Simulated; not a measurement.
# The self-interstitial Zn_i (4-fold void) in ZnP2O6 (C2/c) at charge +2

Aim: the structure, spin and electronic states of Zn_i (4-fold void) in ZnP2O6 (C2/c) with charge +2. The model is a cell of 72 host atoms with 1 Zn put in.

Method: plane-wave PAW DFT, PBEsol and LDA; relaxation and single points of a defect supercell at fixed charge in a uniform background.

Most raw output is cut from this account.

## Step 1: Starting point

The cell holds 73 atoms: 9 Zn, 16 P and 48 O. Its edges and angles: a = 10.196 Å, b = 9.464 Å, c = 13.214 Å, α = 50.2°, β = 61.9°, γ = 84.4°. It derives from ZnP2O6 (space group C2/c). Nearest the centre at fractional (0.968, 0.282, 0.218): Zn73 at 0.00 Å, O63 at 2.28 Å, O59 at 2.28 Å, O35 at 2.29 Å, O37 at 2.29 Å, O47 at 2.57 Å, O41 at 2.57 Å, P19 at 2.82 Å. The cell carries charge +2.

Screening for the image-charge correction: ε∞ = (2.92, 3.00, 2.95), ε0 = principal values (6.01, 7.97, 7.97), from a response run on this crystal (DFPT, PBEsol) at that run's own cell.

The cell's shortest repeat is 9.5 Å.

## Step 2: Relaxation, PBEsol

Random displacements of about 0.05 Å break the site symmetry at the start, so that the relaxation can reach a distorted minimum if there is one. Forces are taken at one point at (¼, ¼, ¼). The cell holds 2 electrons fewer than the neutral one, with a uniform background that keeps it neutral on the whole.

qp2.relax/input.yaml reads:

```yaml
crystal:
  lattice:
    - [-1.57311879, 8.88955154, 4.73855647]
    - [8.20324943, 0.0, 4.7203215]
    - [9.77636822, 8.88955154, -0.01823498]
  atoms:
    - { symbol: Zn, position: [0.18413438, 0.06586562, 0.43413438] }
    - { symbol: Zn, position: [0.18413438, 0.06586562, 0.93413438] }
    - { symbol: Zn, position: [0.68413438, 0.56586562, 0.43413438] }
    - { symbol: Zn, position: [0.68413438, 0.56586562, 0.93413438] }
    - { symbol: Zn, position: [0.31586562, 0.43413438, 0.06586562] }
    - { symbol: Zn, position: [0.31586562, 0.43413438, 0.56586562] }
    - { symbol: Zn, position: [0.81586562, 0.93413438, 0.06586562] }
    - { symbol: Zn, position: [0.81586562, 0.93413438, 0.56586562] }
    - { symbol: P, position: [0.21996012, 0.02428816, 0.1899619] }
    - { symbol: P, position: [0.21996012, 0.02428816, 0.6899619] }
    - { symbol: P, position: [0.71996012, 0.52428816, 0.1899619] }
    - { symbol: P, position: [0.71996012, 0.52428816, 0.6899619] }
    - { symbol: P, position: [0.4399619, 0.81578982, 0.46996012] }
    - { symbol: P, position: [0.4399619, 0.81578982, 0.96996012] }
    - { symbol: P, position: [0.9399619, 0.31578982, 0.46996012] }
    - { symbol: P, position: [0.9399619, 0.31578982, 0.96996012] }
    - { symbol: P, position: [0.28003988, 0.47571184, 0.3100381] }
    - { symbol: P, position: [0.28003988, 0.47571184, 0.8100381] }
    - { symbol: P, position: [0.78003988, 0.97571184, 0.3100381] }
    - { symbol: P, position: [0.78003988, 0.97571184, 0.8100381] }
    - { symbol: P, position: [0.0600381, 0.68421018, 0.03003988] }
    - { symbol: P, position: [0.0600381, 0.68421018, 0.53003988] }
    - { symbol: P, position: [0.5600381, 0.18421018, 0.03003988] }
    - { symbol: P, position: [0.5600381, 0.18421018, 0.53003988] }
    - { symbol: O, position: [0.14922367, 0.0433204, 0.10707653] }
    - { symbol: O, position: [0.14922367, 0.0433204, 0.60707653] }
    - { symbol: O, position: [0.64922367, 0.5433204, 0.10707653] }
    - { symbol: O, position: [0.64922367, 0.5433204, 0.60707653] }
    - { symbol: O, position: [0.35707653, 0.95037941, 0.39922367] }
    - { symbol: O, position: [0.35707653, 0.95037941, 0.89922367] }
    - { symbol: O, position: [0.85707653, 0.45037941, 0.39922367] }
    - { symbol: O, position: [0.85707653, 0.45037941, 0.89922367] }
    - { symbol: O, position: [0.35077633, 0.4566796, 0.39292347] }
    - { symbol: O, position: [0.35077633, 0.4566796, 0.89292347] }
    - { symbol: O, position: [0.85077633, 0.9566796, 0.39292347] }
    - { symbol: O, position: [0.85077633, 0.9566796, 0.89292347] }
    - { symbol: O, position: [0.14292347, 0.54962059, 0.10077633] }
    - { symbol: O, position: [0.14292347, 0.54962059, 0.60077633] }
    - { symbol: O, position: [0.64292347, 0.04962059, 0.10077633] }
    - { symbol: O, position: [0.64292347, 0.04962059, 0.60077633] }
    - { symbol: O, position: [0.19737734, 0.14712822, 0.22947684] }
    - { symbol: O, position: [0.19737734, 0.14712822, 0.72947684] }
    - { symbol: O, position: [0.69737734, 0.64712822, 0.22947684] }
    - { symbol: O, position: [0.69737734, 0.64712822, 0.72947684] }
    - { symbol: O, position: [0.47947684, 0.6760176, 0.44737734] }
    - { symbol: O, position: [0.47947684, 0.6760176, 0.94737734] }
    - { symbol: O, position: [0.97947684, 0.1760176, 0.44737734] }
    - { symbol: O, position: [0.97947684, 0.1760176, 0.94737734] }
    - { symbol: O, position: [0.09663666, 0.44198595, 0.40989306] }
    - { symbol: O, position: [0.09663666, 0.44198595, 0.90989306] }
    - { symbol: O, position: [0.59663666, 0.94198595, 0.40989306] }
    - { symbol: O, position: [0.59663666, 0.94198595, 0.90989306] }
    - { symbol: O, position: [0.15989306, 0.80148433, 0.34663666] }
    - { symbol: O, position: [0.15989306, 0.80148433, 0.84663666] }
    - { symbol: O, position: [0.65989306, 0.30148433, 0.34663666] }
    - { symbol: O, position: [0.65989306, 0.30148433, 0.84663666] }
    - { symbol: O, position: [0.40336334, 0.05801405, 0.09010694] }
    - { symbol: O, position: [0.40336334, 0.05801405, 0.59010694] }
    - { symbol: O, position: [0.90336334, 0.55801405, 0.09010694] }
    - { symbol: O, position: [0.90336334, 0.55801405, 0.59010694] }
    - { symbol: O, position: [0.34010694, 0.69851567, 0.15336334] }
    - { symbol: O, position: [0.34010694, 0.69851567, 0.65336334] }
    - { symbol: O, position: [0.84010694, 0.19851567, 0.15336334] }
    - { symbol: O, position: [0.84010694, 0.19851567, 0.65336334] }
    - { symbol: O, position: [0.02052316, 0.8239824, 0.05262266] }
    - { symbol: O, position: [0.02052316, 0.8239824, 0.55262266] }
    - { symbol: O, position: [0.52052316, 0.3239824, 0.05262266] }
    - { symbol: O, position: [0.52052316, 0.3239824, 0.55262266] }
    - { symbol: O, position: [0.30262266, 0.35287178, 0.27052316] }
    - { symbol: O, position: [0.30262266, 0.35287178, 0.77052316] }
    - { symbol: O, position: [0.80262266, 0.85287178, 0.27052316] }
    - { symbol: O, position: [0.80262266, 0.85287178, 0.77052316] }
    - { symbol: Zn, position: [0.968488, 0.281512, 0.218488] }
  host:
    repeats: [1, 1, 1]
    atoms:
      - { symbol: Zn, position: [0.18413438, 0.06586562, 0.43413438] }
      - { symbol: Zn, position: [0.18413438, 0.06586562, 0.93413438] }
      # ... 70 more atoms of the perfect host
total_charge: 2
basis:
  ecutwfc: 420
  xc_grid: 2
hamiltonian:
  xc: pbesol
kpoints:
  mp_grid: { grid: [1, 1, 1], shift: [0.25, 0.25, 0.25] }
scf:
  occupations: { method: fixed }
  max_iter: 100
output:
  forces: true
  charged_corrections:
    epsilon: [2.92, 3.0, 2.95]
    static_epsilon: [[6.07, 0.0, -0.33], [0.0, 7.97, 0.0], [-0.33, 0.0, 7.91]]
    defect_position: [0.968488, 0.281512, 0.218488]
relax:
  f_tol: 0.02
  max_steps: 80
  random_displacement: { amplitude: 0.05, seed: 285 }
checkpoint:
  write: "../qp2.relax.run"
  compress: false
  write_wavefunctions: true
  write_every: 100000
```

Started as:

```console
> dft run input.yaml --threads 4 --pin off --max-ram 7536MiB --backend cpu --events-out ev --progress --plain --runs-dir out
```

The job ended after 1.9 min (4 threads of Intel Xeon Platinum 8259CL at 2.50GHz (Skylake/Cascade Lake), shared host; peak memory 1.8 GiB; 6.7 min of CPU time).

The steps of the relaxation:

| step | energy less that of the first step (eV) | largest force component (eV/Å) |
| --- | --- | --- |
| 1 | 0.0000 | 5.9059 |
| 2 | -2.4180 | 3.4933 |
| 3 | -3.9972 | 1.4112 |
| 4 | -4.5521 | 0.7104 |
| 5 | -4.7153 | 0.3778 |
| 6 | -4.6902 | 0.4466 |
| 7 | -4.7666 | 0.0520 |
| 8 | -4.7687 | 0.0131 |

Relaxation step 6 was tried and not accepted.

The atoms that moved most (Å, from the sites as typed, ahead of the random displacement, the mean shift of all atoms taken out):

| atom | dx | dy | dz | length |
| --- | --- | --- | --- | --- |
| Zn73 | 0.001 | 0.673 | 0.000 | 0.673 |
| O37 | -0.209 | -0.148 | -0.260 | 0.365 |
| O35 | 0.209 | -0.148 | 0.259 | 0.364 |
| Zn8 | 0.163 | 0.099 | -0.191 | 0.270 |
| Zn5 | -0.163 | 0.101 | 0.190 | 0.270 |
| Zn1 | 0.000 | 0.179 | 0.000 | 0.179 |
| O63 | 0.016 | -0.146 | 0.021 | 0.148 |
| O59 | -0.015 | -0.145 | -0.020 | 0.147 |

The largest force component ends at 0.0131 eV/Å, within the tolerance of 0.02 eV/Å. The energy fell by 4.77 eV, counted from the randomly displaced start.

Neighbours of Zn73 at the end:

| atom | distance (Å) |
| --- | --- |
| O37 | 1.945 |
| O35 | 1.946 |
| O41 | 2.001 |
| O47 | 2.001 |
| O59 | 2.934 |
| O63 | 2.935 |
| Zn8 | 2.965 |
| Zn5 | 2.966 |

## Step 3: Levels and charges at this geometry

Defect states can disperse in a cell of this size, so the energy is taken again at a 2×2×2 shifted mesh, on the relaxed structure. This run also reports how far each state near the gap is spread.

The sampling is now a 2×2×2 shifted mesh.

qp2.point/input.yaml reads:

```yaml
crystal:
  checkpoint: "../qp2.relax.run"
  host: checkpoint
total_charge: 2
basis:
  ecutwfc: 420
  xc_grid: 2
hamiltonian:
  xc: pbesol
kpoints:
  mp_grid: { grid: [2, 2, 2], shift: [0.5, 0.5, 0.5] }
scf:
  occupations: { method: fermi_dirac, width: 0.01 }
  max_iter: 100
output:
  forces: true
  eigenvalues: true
  charged_corrections:
    epsilon: [2.92, 3.0, 2.95]
    static_epsilon: [[6.07, 0.0, -0.33], [0.0, 7.97, 0.0], [-0.33, 0.0, 7.91]]
    defect_position: [0.968488, 0.281512, 0.218488]
  eigenstates: { localisation: true }
  populations: true
  band_densities: [{ bands: [v1, v1] }, { bands: [c1, c1] }]
  write_density: true
  write_potential: true
  volumetric_format: npy
  elf: true
checkpoint:
  read: "../qp2.relax.run"
  write: "../qp2.point.run"
  compress: false
  write_wavefunctions: false
  write_every: 100000
```

Elapsed: 78 s, on 4 threads; peak memory 4.7 GiB.

Under PBEsol at a 2×2×2 shifted mesh the largest force component on this structure is 0.02 eV/Å.

States next to the filling edge at the first k-point, on the run's own zero (eigenstates.tsv). The participation number counts the atoms that a state is spread over, of 73; bands count from 0.

| spin | band | energy (eV) | occupation | participation | largest share on | share |
| --- | --- | --- | --- | --- | --- | --- |
| both | 231 | 4.384 | 2.00 | 35.3 | O30 | 0.06 |
| both | 232 | 4.436 | 2.00 | 30.5 | O30 | 0.10 |
| both | 233 | 4.475 | 2.00 | 24.9 | O68 | 0.09 |
| both | 234 | 4.521 | 2.00 | 33.6 | O48 | 0.06 |
| both | 235 | 4.561 | 2.00 | 36.1 | O28 | 0.06 |
| both | 236 | 4.583 | 2.00 | 32.0 | Zn6 | 0.06 |
| both | 237 | 9.342 | 0.00 | 18.4 | Zn73 | 0.20 |
| both | 238 | 10.286 | 0.00 | 17.3 | Zn73 | 0.21 |
| both | 239 | 10.960 | 0.00 | 31.4 | Zn8 | 0.09 |
| both | 240 | 11.030 | 0.00 | 54.1 | Zn7 | 0.06 |
| both | 241 | 11.123 | 0.00 | 48.0 | Zn4 | 0.08 |

Under PBEsol at the first k-point of a 2×2×2 shifted mesh, the highest filled state is spread over 32 of 73 atoms, and the lowest empty one, 4.76 eV above it, is spread over 18 of 73 atoms.

Löwdin populations of the atoms near the centre, and their excess over far atoms of the same element, which can also hold differences between inequivalent host sites (the log counts sites from 0):

| atom | distance from the centre (Å) | electrons | excess |
| --- | --- | --- | --- |
| Zn73 | 0.67 | 10.489 | 0.016 |
| O35 | 1.95 | 6.904 | 0.084 |
| O37 | 1.96 | 6.904 | 0.084 |
| O63 | 2.37 | 6.726 | -0.094 |
| O59 | 2.38 | 6.726 | -0.094 |
| O47 | 2.50 | 6.938 | 0.118 |
| O41 | 2.50 | 6.938 | 0.118 |
| P19 | 2.76 | 2.828 | 0.011 |

Smooth density of the highest filled band in the ac plane at fractional y = 0.282, through the centre, with atoms of P and O and Zn within 0.45 Å of it.

Ten steps, logarithmic in the rise over the least value, from '_' (0.00 × 1e-2 Å⁻³) to '@' (6.44 × 1e-2 Å⁻³), each cell a mean:
```
..______________......____________________________..::....
==--::____......________________......::..__________..::::
==++==::..--==++==::__________..--++++****--__________..::
::----::..--**%%%%**--..________::++####%%++::____________
____....____--##@@%%++::__________..--------::____________
______________..--==--..__________________________________
__________________________________________________________
________..::::..______....________________________________
________..--==--..__..--++++--::::..________..::::....____
____________::::::__..==##@@@@****==..________::--..::..__
__..________....______::++%%@@##%%**==..__......__________
__......____::::::..____..==++--++**==::__..::::::________
____....____..::::..________......----..____..::..________
..________________________________......________________..
::..__________....________________..--==::______________..
....______..::--==--..____________..==++==..______________
__________..::==++++--..____________..----..______________
..__________......::::..__________________________________
....______________________________________________________
__________________________________________________________
__________________________..::....__________..::--::______
________________________..--++++==..__________::----..____
________________________..::======--..____________..______
______________....__________....__..______________________
```
Columns run along a (10.2 Å), rows up along c (13.2 Å). Atoms in or near the plane, at fractional coordinates: P at (0.93, 0.47), P at (0.94, 0.96), O at (0.66, 0.35), O at (0.66, 0.85), O at (0.53, 0.05), O at (0.52, 0.55), Zn at (0.01, 0.26).

Smooth density of the lowest empty band in the ac plane at fractional y = 0.282, through the centre, with atoms of P and O and Zn within 0.45 Å of it.

Values in units of 1e-2 Å⁻³, 13 rows by 16 columns, each cell a mean:
```
0.1 0.0 0.0 0.1 0.0 0.0 0.0 0.0 0.0 0.1 0.1 0.1 0.0 0.1 0.2 0.1
0.1 0.1 0.0 0.0 0.0 0.0 0.0 0.0 0.0 0.1 0.4 0.1 0.0 0.0 0.0 0.1
0.0 0.0 0.0 0.0 0.1 0.0 0.0 0.0 0.0 0.0 0.1 0.0 0.0 0.0 0.0 0.0
0.0 0.0 0.0 0.0 0.0 0.0 0.0 0.0 0.0 0.0 0.0 0.0 0.0 0.0 0.0 0.0
0.0 0.0 0.0 0.0 0.0 0.1 0.0 0.0 0.0 0.0 0.0 0.0 0.0 0.0 0.0 0.0
0.0 0.0 0.0 0.0 0.0 0.0 0.0 0.1 0.4 0.1 0.0 0.0 0.0 0.1 0.1 0.1
0.6 0.1 0.0 0.0 0.0 0.0 0.0 0.1 0.1 0.1 0.1 0.0 0.0 0.2 0.3 1.0
0.4 0.2 0.1 0.1 0.1 0.0 0.0 0.1 0.1 0.1 0.2 0.1 0.3 0.4 0.2 0.4
0.7 0.2 0.1 0.1 0.3 0.1 0.0 0.0 0.1 0.1 0.5 0.7 0.5 2.4 4.0 2.3
2.7 2.8 0.8 0.2 0.3 0.1 0.0 0.0 0.0 0.0 0.0 0.0 0.4 2.8 9.0 7.4
7.7 5.9 1.6 0.2 0.2 0.2 0.1 0.0 0.0 0.0 0.0 0.0 0.1 0.6 3.5 9.3
3.7 3.9 1.7 0.2 0.1 0.3 0.1 0.2 0.3 0.0 0.1 0.1 0.1 0.3 0.4 1.4
0.2 0.4 0.4 0.2 0.1 0.1 0.1 0.1 0.2 0.1 0.1 0.1 0.1 0.2 0.1 0.0
```
Columns run along a (10.2 Å), rows up along c (13.2 Å). Atoms in or near the plane, at fractional coordinates: P at (0.93, 0.47), P at (0.94, 0.96), O at (0.66, 0.35), O at (0.66, 0.85), O at (0.53, 0.05), O at (0.52, 0.55), Zn at (0.01, 0.26).

(Continued in part 2 of 2.)

[Logs are printed without paths, hosts, clocks, repeated set-up lines and the standing remarks that a program may print on its own settings, such as how far it seeks lower states.]

[Hosts, paths, dates, database ids (printed as entryN), source tags and the programs' standing remarks are cut or masked in the printed files.]

[A defect's name tells the site on which it was built; relaxed atoms can leave that site.]

[For some hosts the program warned that the k-mesh of the response run may be too coarse for force constants and the static dielectric constant; such warnings are not shown here.]
